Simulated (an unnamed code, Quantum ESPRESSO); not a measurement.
## NdH2 (Fm-3m): what goes wrong in a phonon run

Wanted: the program's answer to mistakes in the inputs for NdH2 (Fm-3m).

Calculated with Quantum ESPRESSO 7.5; DFT PBEsol, scalar-relativistic, plane waves, PseudoDojo norm-conserving, 4f in core pseudopotentials.

Report form: the programs' logs are mostly left out.

## Step 1: The starting structure

It takes space group Fm-3m (No. 225, cubic). Conventional cell: a = 5.423 Å, b = 5.423 Å, c = 5.423 Å, α = 90.00°, β = 90.00°, γ = 90.00°. Nd has 8 H at 2.35 Å nearest. Nearest to H lie 4 Nd at 2.35 Å. Farther neighbours are not listed.

## Step 2: Self-consistent run for the response

Perturbation theory inherits every error of the wavefunctions, so the threshold is set near the limit of the arithmetic. Occupations are smeared.

Contents of scf.in:

```
 &control
    calculation='scf',
    prefix='x',
    outdir='./tmp',
    pseudo_dir='./pseudo',
    tprnfor=.true.,
    tstress=.true.,
 /
 &system
    ibrav=2,
    celldm(1)=10.24763189,
    nat=3,
    ntyp=2,
    ecutwfc=64.0,
    input_dft='pbesol',
    occupations='smearing',
    smearing='mv',
    degauss=0.02,
 /
 &electrons
    conv_thr=1.0d-12,
    mixing_beta=0.7,
    electron_maxstep=100,
 /
ATOMIC_SPECIES
 Nd    144.2420  Nd.upf
 H       1.0080  H.upf
ATOMIC_POSITIONS crystal
 Nd     0.000000000   0.000000000   0.000000000
 H      0.750000000   0.750000000   0.750000000
 H      0.250000000   0.250000000   0.250000000
K_POINTS automatic
 12 12 12 0 0 0
```

Run with:

```bash
> OMP_NUM_THREADS=1 mpirun -n 4 pw.x -nk 4 -in scf.in > scf.out
```

Wall time 8.2 s (4 MPI ranks of Arm Neoverse V2, shared host).

Numbers from this step:

- volume per atom: 13.29 Å³
- pressure: -0.01400 GPa
- gap on the k-mesh: 0 eV

The cell stands at -0.014 GPa, close enough for phonons.

## Step 3: Zone-centre response

At q = 0 one unit cell holds all displacements; symmetry groups them into irreducible representations that are solved one by one. With smeared occupations no response to a homogeneous field can be asked.

Contents of ph.in:

```
phonons
 &inputph
    prefix='x',
    outdir='./tmp',
    fildyn='g.dyn',
    tr2_ph=1.0d-18,
    alpha_mix(1)=0.4,
    nmix_ph=8,
 /
0.000000000 0.000000000 0.000000000
```

Run with:

```bash
> OMP_NUM_THREADS=1 mpirun -n 4 ph.x -nk 4 -in ph.in > ph.out
```

It took 1.9 min on 4 MPI ranks; 7.7 min of CPU time.

This step gave:

```yaml
largest_acoustic_frequency_at_the_zone_centre_before_the_sum_rule: -4.81 cm⁻¹
highest_optical_zone_centre_mode_no_lo_to_term: 1050 cm⁻¹
lowest_optical_zone_centre_mode: 868.7 cm⁻¹
```

The acoustic modes at Γ come out as far as 4.8 cm⁻¹ from zero, where they should vanish, a small numerical error.

## Step 4: Self-consistent run for the response: one k-point

A fault is put into the input on purpose.

scf.in: that of step 2 with these lines changed.

```diff
@@ -20,5 +20,5 @@
  &electrons
-    conv_thr=1.0d-12,
+    conv_thr=1.0d-10,
     mixing_beta=0.7,
-    electron_maxstep=100,
+    electron_maxstep=60,
  /
@@ -32,2 +32,2 @@
 K_POINTS automatic
- 12 12 12 0 0 0
+ 1 1 1 0 0 0
```

Run with:

```bash
> OMP_NUM_THREADS=1 mpirun -n 4 pw.x -nk 1 -in scf.in > scf.out
```

The job ended after 0.83 s (4 MPI ranks).

The run ended normally, but on settings that are not sound.

The fault: one k-point; the pressure is 28.88 GPa against -0.01400 GPa in the sound run.

One point can't stand for the zone of a small cell; the mesh has to be converged.

## Step 5: Zone-centre response: one k-point

The response is run on the faulty ground state of the step before.

It starts from a fresh copy of the ground state of step 4.

Contents of ph.in:

```
phonons
 &inputph
    prefix='x',
    outdir='./tmp',
    fildyn='b.dyn',
    tr2_ph=1.0d-18,
    alpha_mix(1)=0.4,
    nmix_ph=8,
    niter_ph=50,
 /
0.000000000 0.000000000 0.000000000
```

Run with:

```bash
> OMP_NUM_THREADS=1 mpirun -n 4 ph.x -nk 1 -in ph.in > ph.out
```

Elapsed: 2.7 s, on 4 MPI ranks.

The program raised no error, yet the settings are not those of a careful run.

The fault: one k-point; the modes run from -2638 to 1225 cm⁻¹, where the sound run has -5 to 1050 cm⁻¹.

One point can't stand for the zone of a small cell; the mesh has to be converged.

## Step 6: Self-consistent run for the response: an atom off its rest

scf.in: that of step 4 with these lines changed.

```diff
@@ -28,3 +28,3 @@
 ATOMIC_POSITIONS crystal
- Nd     0.000000000   0.000000000   0.000000000
+ Nd    -0.036881226   0.036881226  -0.018440613
  H      0.750000000   0.750000000   0.750000000
@@ -32,2 +32,2 @@
 K_POINTS automatic
- 1 1 1 0 0 0
+ 12 12 12 0 0 0
```

Run with:

```bash
> OMP_NUM_THREADS=1 mpirun -n 4 pw.x -nk 4 -in scf.in > scf.out
```

It took 43 s on 4 MPI ranks; 2.9 min of CPU time.

The program raised no error, yet the settings are not those of a careful run.

The fault: an atom off its rest; the pressure is 0.5703 GPa against -0.01400 GPa in the sound run.

Away from a minimum forces act and symmetry drops; the atoms have to be relaxed first.

## Step 7: Linear response at Γ: an atom off its rest

It starts from a fresh copy of the ground state of step 6.

ph.in is that of step 5.

Run with:

```bash
> OMP_NUM_THREADS=1 mpirun -n 4 ph.x -nk 4 -in ph.in > ph.out
```

The job ended after 4 min (4 MPI ranks).

The run was cut off at its time limit.

The fault: an atom off its rest.

Away from a minimum forces act and symmetry drops; the atoms have to be relaxed first.

## Step 8: What came out

| Item | Value |
| --- | --- |
| One k-point (pw.x) | ran to the end; the pressure is 28.88 GPa against -0.01400 GPa in the sound run |
| One k-point (ph.x) | ran to the end; the modes run from -2638 to 1225 cm⁻¹, where the sound run has -5 to 1050 cm⁻¹ |
| An atom off its rest (pw.x) | ran to the end; the pressure is 0.5703 GPa against -0.01400 GPa in the sound run |
| An atom off its rest (ph.x) | cut off at the time limit |

In words: It runs on without an error for one k-point; there the results, not the exit status, have to be read. With an atom off its rest the run met its time limit without a result.

[Host names and launcher messages were left out of these logs when they were recorded.]

[Logs are printed without paths, hosts, clocks, repeated set-up lines and the standing remarks that a program may print on its own settings, such as how far it seeks lower states.]

[Hosts, paths, dates, database ids (printed as entryN), source tags and the programs' standing remarks are cut or masked in the printed files.]
